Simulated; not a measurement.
# One crystal, many levels of theory: In2O3 (R-3c), part 2 of 3

Wanted: a ladder of band gaps for In2O3 (R-3c), from density functionals to G0W0.

Density functionals, hybrids and G0W0, plane waves, PAW. Known limits of the many-body steps: finite bands, screening cutoff and k mesh; no spin-orbit coupling in G0W0; d shells not analysed.

So far. Step 5 (r2SCAN on the 6×6×6 mesh): Over mesh and listed points the gap is 1.884 eV, from k = (0.300, 0.000, 0.000) to k = Γ. The least direct gap found is 1.912 eV, at k = Γ. On the 6×6×6 mesh alone the same run gives 1.885 eV, so that mesh misses an edge of r2SCAN: 1.885 − 1.884 = +0.001 eV. r2SCAN against PBE: 1.884 − 1.301 = +0.583 eV. The runs also differ in plane-wave cutoff (420 eV and 500 eV), so how much of this comes from the functional alone is not known.

In doubt: masses and optical values from hybrid runs of this build are listed as unsure (steps 10, 11), which bears on the screening that GW takes from such a start.

### Step 7. PBE0 on the 4×4×4 mesh

PBE0 mixes in a quarter of exact exchange at all distances.

This step: DFT, PBE0, plane waves, PAW.

Contents of input.yaml:

```yaml
crystal:
  lattice:
    - [2.7435, 1.5839604635, 4.8366666667]
    - [-2.7435, 1.5839604635, 4.8366666667]
    - [0.0, -3.167920927, 4.8366666667]
  atoms:
    - { symbol: In, position: [0.35731, 0.35731, 0.35731] }
    - { symbol: In, position: [0.14269, 0.14269, 0.14269] }
    - { symbol: In, position: [0.64269, 0.64269, 0.64269] }
    - { symbol: In, position: [0.85731, 0.85731, 0.85731] }
    - { symbol: O, position: [0.548, 0.952, 0.25] }
    - { symbol: O, position: [0.25, 0.548, 0.952] }
    - { symbol: O, position: [0.952, 0.25, 0.548] }
    - { symbol: O, position: [0.452, 0.048, 0.75] }
    - { symbol: O, position: [0.75, 0.452, 0.048] }
    - { symbol: O, position: [0.048, 0.75, 0.452] }
kpoints:
  mp_grid: { grid: [4, 4, 4] }
  band_path:
    path:
      - [0.0, 0.0, 0.0]
      - [0.5, 0.5, 0.5]
      - [0.7618334884, 0.2381665116, 0.5]
      - [0.5, -0.2381665116, 0.2381665116]
      - [0.5, 0.0, 0.0]
      - [0.3690832558, -0.3690832558, 0.0]
      - [0.6309167442, 0.0, 0.3690832558]
      - [0.5, 0.0, 0.5]
      - [0.3, 0.0, 0.0]
    npoints: 1
hamiltonian:
  xc: pbe0
scf:
  occupations: { method: fixed }
  n_extra_bands: 7
output:
  forces: true
  stress: true
  eigenvalues: true
```

Started as:

```console
> dft run input.yaml --threads 3 --pin off --max-ram 64512MiB --backend cuda --events-out ev --progress --plain --runs-dir out --devices 1 --max-vram 24GiB  # rebuilt from the run's record
```

Numbers of over 12 decimals in the logs are rounded to 6 here.

The log of the run:

```text
[...]
GPUs: using 1 of 1 available (devices: 1).
[...]
GPU FFT provider: cuFFT
GPU libraries: cuBLAS 13.8.1, cuFFT 12.4.0, cuSOLVER 12.3.2
Crystal: 10 atoms, lattice volume = 126.109 Å³
Basis set: ecut = 420 eV, 2453 PW (Γ), exchange–correlation on 80×80×80 points (8 copies of the dense FFT grid, shifted against one another)
[...]
--- Band table (eV; the first three rows and the last of 13) ---
  k-point 0: bands = [... 40 lower, 7.1776, 7.1776, 7.4493, 7.4493, 10.9664, 15.5180, 16.4283, 17.5039, ... 3 higher]
  k-point 1: bands = [... 40 lower, 7.0316, 7.0864, 7.2582, 7.4322, 12.5438, 16.1022, 16.1394, 16.8250, ... 3 higher]
  k-point 2: bands = [... 40 lower, 6.7079, 6.7079, 7.3741, 7.3741, 14.9054, 14.9054, 15.9486, 15.9486, ... 3 higher]
  k-point 12: bands = [... 40 lower, 7.2674, 7.2674, 7.2674, 7.2674, 14.2670, 14.2670, 17.4679, 17.4679, ... 3 higher]
[key lines of the parts left out:]
Free energy (F): -25808.769039 eV
Fermi energy:    7.449334 eV
P = ⅓ Tr σ = 0.8269 GPa (8.269 kbar)
```

It took 45 s on 1 × NVIDIA H100 80GB HBM3 (shared by 3 runs) with 3 threads of AMD EPYC 7R13 (Zen 3), shared host; peak memory 2.5 GiB.

Numbers from this step:

```
gap                     : 3.517 eV
valence top at          : Γ
conduction bottom at    : Γ
least direct gap        : 3.517 eV
exact-exchange fraction : 0.25
```

Over mesh and listed points the gap is 3.517 eV, direct, at k = Γ. PBE0 against HSE06: 3.517 − 2.824 = +0.693 eV, with the same mesh, files and cutoff, and both edges at the same k points. The program's warnings for this run: stress exchange threshold loose; stress scf threshold loose.

### Step 8. DDH-PBE0 on the 4×4×4 mesh

The input asks for a share of exact exchange of one over the crystal's ε∞, which the program works out first.

This step: DFT, dielectric-dependent PBE0 (fraction 1/eps_inf of PBE), plane waves, PAW.

input.yaml: that of step 7 with these lines changed.

```diff
@@ -16,2 +16,3 @@
     - { symbol: O, position: [0.048, 0.75, 0.452] }
+  host: atoms
 kpoints:
@@ -31,3 +32,6 @@
 hamiltonian:
-  xc: pbe0
+  xc:
+    exchange: pbe
+    correlation: pbe
+    exx: { coeff: inverse_dielectric }
 scf:
```

The log of the run:

```text
[...]
the fraction of exact exchange is that of a crystal of In4O6
GPUs: using 1 of 1 available (devices: 1).
[...]
a weight of exact exchange comes from the crystal, and the text's number only plans the run
Solving k-mesh 4×4×4 for the fraction of exact exchange
[...]
--- Band table (eV; the first three rows and the last of 13) ---
  k-point 0: bands = [... 40 lower, 7.4814, 7.4814, 7.7447, 7.7447, 10.8238, 15.3413, 16.2079, 17.2864, ... 3 higher]
  k-point 1: bands = [... 40 lower, 7.3353, 7.3842, 7.5647, 7.7371, 12.4039, 15.8930, 15.9423, 16.6192, ... 3 higher]
  k-point 2: bands = [... 40 lower, 7.0076, 7.0076, 7.6793, 7.6793, 14.7255, 14.7255, 15.7505, 15.7505, ... 3 higher]
  k-point 12: bands = [... 40 lower, 7.5690, 7.5690, 7.5690, 7.5690, 14.1021, 14.1021, 17.2259, 17.2259, ... 3 higher]
[key lines of the parts left out:]
Free energy (F): -25806.311030 eV
Fermi energy:    7.744684 eV
P = ⅓ Tr σ = 2.2172 GPa (22.172 kbar)
```

Elapsed: 72 s, on 1 × NVIDIA H100 80GB HBM3 (shared by 3 runs) with 3 threads; peak memory 2.7 GiB; 2.6 min of CPU time.

This step gave:

```yaml
gap: 3.078 eV
valence_top_at: k = (0.300, 0.000, 0.000)
conduction_bottom_at: Γ
least_direct_gap: 3.079 eV
exact_exchange_fraction: 0.2020
```

Over mesh and listed points the gap is 3.078 eV, from k = (0.300, 0.000, 0.000) to k = Γ, and equal within 1 meV to the least direct gap at k = Γ. DDH-PBE0 against PBE0: 3.078 − 3.517 = −0.439 eV. Mesh, set of files and cutoff are the same, but the valence top lies at another k point, so this need not be the shift of one pair of states. The program's warnings for this run: stress exchange threshold loose; stress scf threshold loose.

### Step 9. G0W0@PBE, 4×4×4 mesh, 526 empty bands, screening to 150 eV

G0W0 replaces the xc potential by a self-energy built once from the orbitals of the start. Levels are corrected in the window of bands that the input names, at points of the mesh.

This step: G0W0 on PBE, plane waves, PAW.

Contents of input.yaml:

```yaml
crystal:
  lattice:
    - [2.7435, 1.5839604635, 4.8366666667]
    - [-2.7435, 1.5839604635, 4.8366666667]
    - [0.0, -3.167920927, 4.8366666667]
  atoms:
    - { symbol: In, position: [0.35731, 0.35731, 0.35731] }
    - { symbol: In, position: [0.14269, 0.14269, 0.14269] }
    - { symbol: In, position: [0.64269, 0.64269, 0.64269] }
    - { symbol: In, position: [0.85731, 0.85731, 0.85731] }
    - { symbol: O, position: [0.548, 0.952, 0.25] }
    - { symbol: O, position: [0.25, 0.548, 0.952] }
    - { symbol: O, position: [0.952, 0.25, 0.548] }
    - { symbol: O, position: [0.452, 0.048, 0.75] }
    - { symbol: O, position: [0.75, 0.452, 0.048] }
    - { symbol: O, position: [0.048, 0.75, 0.452] }
kpoints:
  mp_grid: { grid: [4, 4, 4] }
hamiltonian:
  xc: pbe
scf:
  occupations: { method: fixed }
gw:
  n_empty_bands: 526
  ecut_chi: 150.0
  qp_bands: [v3, c3]
  qp_kpoints: band_edges
  screening: { model: contour_deformation }
```

The log of the run:

```text
GPUs: using 1 of 1 available (devices: 1).
[...]
GPU FFT provider: cuFFT
GPU libraries: cuBLAS 13.8.1, cuFFT 12.4.0, cuSOLVER 12.3.2
Crystal: 10 atoms, lattice volume = 126.109 Å³
Basis set: ecut = 420 eV, 2453 PW (Γ)
Bands: 54, of which v1, the nominal top of the filled ones, is band 44 counted from 1 (43 counted from 0)
Symmetry: 12 space group operations
[...]
k-points: 13 of 64
[...]
1    43      8.8252   -26.7090     4.6536   -21.3751  0.7360     8.1337     8.1448  root
[...]
12    44      8.8059   -26.9404     4.5134   -21.7496  0.7389     8.1177     8.1285  root
    12    45     13.4382   -13.2560    -3.6854   -17.6445  0.7903    14.1510    14.1413  root
    12    46     13.4382   -13.2560    -3.6854   -17.6445  0.7903    14.1510    14.1413  root
    12    47     16.2232   -13.2848    -5.0210   -19.3480  0.7705    17.2970    17.2654  root
[key lines of the parts left out:]
SCF converged after 6 iterations
Free energy (F): -25796.294317 eV
Fermi energy:    8.988424 eV
```

The job ended after 31 s (1 × NVIDIA H100 80GB HBM3 (shared by 3 runs) with 3 threads; peak memory 2.3 GiB; 54 s of CPU time).

This step gave:

- bands summed: 570
- RPA ε∞ on this mesh (eigenvalues): 4.924, 5.070, 5.070
- plane waves in the screening matrix: 543
- G0W0 gap over the corrected points: 2.386 eV
- k of the valence top: 0, 0, 0.25
- k of the conduction bottom: 0, 0, 0
- starting gap on the mesh: 1.309 eV
- Z at the valence top: 0.7372
- Z at the conduction bottom: 0.8165
- least direct G0W0 gap over the corrected points: 2.424 eV

Over all 13 irreducible mesh points the G0W0 gap is 2.386 eV, from k = (0.000, 0.000, 0.250) to k = Γ. The PBE gap of this run on the mesh is 1.309 eV. The two states that bound the G0W0 gap lie that far apart at the start, so the correction of the gap is 2.386 − 1.309 = +1.077 eV.

### Step 10. G0W0@HSE06, 4×4×4 mesh, 526 empty bands, screening to 150 eV

This step: G0W0 on HSE06, plane waves, PAW.

input.yaml: that of step 9 with these lines changed.

```diff
@@ -19,3 +19,3 @@
 hamiltonian:
-  xc: pbe
+  xc: hse06
 scf:
```

The log of the run:

```text
GPUs: using 1 of 1 available (devices: 1).
[...]
GPU FFT provider: cuFFT
GPU libraries: cuBLAS 13.8.1, cuFFT 12.4.0, cuSOLVER 12.3.2
Crystal: 10 atoms, lattice volume = 126.109 Å³
Basis set: ecut = 420 eV, 2453 PW (Γ)
Bands: 54, of which v1, the nominal top of the filled ones, is band 44 counted from 1 (43 counted from 0)
Symmetry: 12 space group operations
[...]
k-points: 13 of 64
[...]
1    42      7.4837   -26.9521     3.8999   -22.9835  0.7861     7.4150     7.4150  root
     1    43      7.6565   -26.7414     4.1244   -22.5819  0.7815     7.6213     7.6213  root
[...]
12    44      7.6617   -26.9579     4.0175   -22.8967  0.7837     7.6180     7.6180  root
    12    45     13.9126   -12.2544    -3.6436   -16.4664  0.8320    14.4834    14.4810  root
    12    46     13.9126   -12.2544    -3.6436   -16.4664  0.8320    14.4834    14.4810  root
    12    47     17.0826   -12.6285    -4.6950   -18.0224  0.8165    17.7868    17.7816  root
[key lines of the parts left out:]
Free energy (F): -25811.000987 eV
Fermi energy:    7.844181 eV
```

Run time: 80 s. Hardware: 1 × NVIDIA H100 80GB HBM3 (shared by 3 runs) with 3 threads; peak memory 2.7 GiB; 2.2 min of CPU time.

This step gave:

* bands summed: 570
* RPA ε∞ on this mesh (eigenvalues): 3.564, 3.728, 3.728
* plane waves in the screening matrix: 543
* G0W0 gap over the corrected points: 3.241 eV
* k of the valence top: 0, 0, 0.25
* k of the conduction bottom: 0, 0, 0
* starting gap on the mesh: 2.824 eV
* Z at the valence top: 0.7821
* Z at the conduction bottom: 0.8507
* least direct G0W0 gap over the corrected points: 3.251 eV

Over all 13 irreducible mesh points the G0W0 gap is 3.241 eV, from k = (0.000, 0.000, 0.250) to k = Γ. The HSE06 gap of this run on the mesh is 2.824 eV. Other states bound it: the two that bound the G0W0 gap lie 2.841 eV apart in HSE06, so state for state the correction is 3.241 − 2.841 = +0.400 eV, while gap against gap it is 3.241 − 2.824 = +0.417 eV. G0W0@HSE06 against G0W0@PBE with 570 bands: 3.241 − 2.386 = +0.855 eV, with the same mesh, files and cutoffs, and both edges at the same k points.

### Step 11. G0W0@PBE0, 4×4×4 mesh, 526 empty bands, screening to 150 eV

This step: G0W0 on PBE0, plane waves, PAW.

input.yaml: that of step 10 with these lines changed.

```diff
@@ -19,3 +19,3 @@
 hamiltonian:
-  xc: hse06
+  xc: pbe0
 scf:
```

The log of the run:

```text
GPUs: using 1 of 1 available (devices: 1).
[...]
GPU FFT provider: cuFFT
GPU libraries: cuBLAS 13.8.1, cuFFT 12.4.0, cuSOLVER 12.3.2
Crystal: 10 atoms, lattice volume = 126.109 Å³
Basis set: ecut = 420 eV, 2453 PW (Γ)
Bands: 54, of which v1, the nominal top of the filled ones, is band 44 counted from 1 (43 counted from 0)
Symmetry: 12 space group operations
[...]
k-points: 13 of 64
[...]
1    42      7.0864   -26.9650     3.7697   -23.3922  0.7979     7.2829     7.2832  root
     1    43      7.2582   -26.7427     3.9864   -22.9836  0.7936     7.4850     7.4854  root
[...]
12    44      7.2674   -26.9632     3.8820   -23.2987  0.7957     7.4846     7.4850  root
    12    45     14.2670   -12.2232    -3.5569   -16.0840  0.8422    14.5714    14.5709  root
    12    46     14.2670   -12.2232    -3.5569   -16.0840  0.8422    14.5714    14.5709  root
    12    47     17.4679   -12.6119    -4.5724   -17.6200  0.8279    17.9051    17.9036  root
[key lines of the parts left out:]
Free energy (F): -25808.769106 eV
Fermi energy:    7.449338 eV
```

The job ended after 74 s (1 × NVIDIA H100 80GB HBM3 (shared by 3 runs) with 3 threads; peak memory 2.7 GiB; 1.9 min of CPU time).

This step gave:

| Item | Value |
| --- | --- |
| bands summed | 570 |
| RPA ε∞ on this mesh (eigenvalues) | 3.365, 3.517, 3.517 |
| plane waves in the screening matrix | 543 |
| G0W0 gap over the corrected points | 3.448 eV |
| k of the valence top | 0, 0, 0.25 |
| k of the conduction bottom | 0, 0, 0 |
| starting gap on the mesh | 3.517 eV |
| Z at the valence top | 0.7940 |
| Z at the conduction bottom | 0.8593 |
| least direct G0W0 gap over the corrected points | 3.453 eV |

Over all 13 irreducible mesh points the G0W0 gap is 3.448 eV, from k = (0.000, 0.000, 0.250) to k = Γ. The PBE0 gap of this run on the mesh is 3.517 eV. Other states bound it: the two that bound the G0W0 gap lie 3.534 eV apart in PBE0, so state for state the correction is 3.448 − 3.534 = −0.086 eV, while gap against gap it is 3.448 − 3.517 = −0.069 eV. G0W0@PBE0 against G0W0@HSE06 with 570 bands: 3.448 − 3.241 = +0.207 eV, with the same mesh, files and cutoffs, and both edges at the same k points.

(Continued in part 3 of 3.)

[Paths, hosts, dates, memory and timing lines, banners, echoed tables and standing remarks are left out of the program output.]

[Logs are printed without paths, hosts, clocks, repeated set-up lines and the standing remarks that a program may print on its own settings, such as how far it seeks lower states.]

[Runs of the session that timed out or met a known fault of the program may be left out.]

[Cells called generated may have been cut or substituted from an entry of the Crystallography Open Database or the Materials Project.]

[Hosts, paths, dates, database ids (printed as entryN), source tags and the programs' standing remarks are cut or masked in the printed files.]

[Where an RPA ε∞ is given, it is that of the G0W0 mesh and is not shown converged in it. Names of k-points follow the symmetry that the program found, which can be lower than the space group named. Band edges on a path are those of the sampled points; other points can move an edge, and change direct to indirect where valleys lie close.]

[Hybrid gaps are those of their k-mesh and are not shown converged in it.]
